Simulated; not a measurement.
# Calculated records

```json
{"subject": "Phonon-limited resistivity of CeFe2 (Fd-3m)", "lattice_ang": [[0.0, 3.692, 3.692], [3.692, 0.0, 3.692], [3.692, 3.692, -0.0]], "atoms": [["Ce", 0.0, 1.0, 1.0], ["Ce", 0.25, 0.25, 0.25], ["Fe", 0.625, 0.625, 0.625], ["Fe", 0.125, 0.625, 0.625], ["Fe", 0.625, 0.625, 0.125], ["Fe", 0.625, 0.125, 0.625]], "method": "DFT PBEsol, scalar-relativistic, plane waves, PAW, the trivalent lanthanide norm-conserving with 4f in the core; PAW set nc+soft_1", "program": "unnamed code", "settings_of_one_run": "cutoff 653.073 eV, 6×6×6 k-mesh, Gaussian occupations, smearing width 0.15 eV, collinear spin, 12×12×12 scattering mesh, 2×2×2 q-mesh, PAW set nc+soft 1, starting moments -0.27 -0.27 2.39 2.39 2.39 2.39 μB", "cost": "6 runs, 43 min in all on 8 threads of Arm Neoverse N1, shared host (the runs of this entry)", "notes": "The run is spin-polarised, with a total moment of 7.57 μB a cell (absolute 9.73). The program’s warnings: mixed PAW set and phonon interpolation lacks quadrupole term. In the run quoted no mode is imaginary at the wavevectors of the 2×2×2 mesh; wavevectors off that mesh are interpolated. Only scattering by harmonic phonons counts; impurities, grain boundaries, magnons and spin disorder and thermal expansion are left out. The magnetic order is the one started from and need not be the ground state. The 4f shell is frozen in the core as a trivalent ion, so 4f moments, their disorder scattering and any valence change are absent. In some cerium compounds the valence is mixed, which this core cannot show.", "results": {"run": "PBEsol, q 2×2×2, k 6×6×6, scattering 12×12×12 (scattering mesh 12×12×12)", "coupling_constant_lambda": "spin up: 0.233; spin down: 0.825", "log_mean_phonon_energy_omega_log": "spin up: 13.5 meV; spin down: 16.2 meV", "states_at_the_fermi_level": "spin up: 1.38 states/eV/spin/cell; spin down: 6.32 states/eV/spin/cell", "resistivity_at_300_k": "33.9 μΩ cm", "drude_plasma_energy": "spin up: 2.58 eV; spin down: 2.60 eV", "resistivity_times_mean_free_path": "10.8 × 10⁻¹⁶ Ω m²", "hall_coefficient_at_300_k": "53 × 10⁻¹¹ m³/C", "change_between_its_two_finest_scattering_meshes": "λ 15 %, resistivity at 300 K 5 %", "time_of_that_run": "17 min"}}
```

[Logs are printed without paths, hosts, clocks, repeated set-up lines and the standing remarks that a program may print on its own settings, such as how far it seeks lower states.]

[Hosts, paths, dates, database ids (printed as entryN), source tags and the programs' standing remarks are cut or masked in the printed files.]
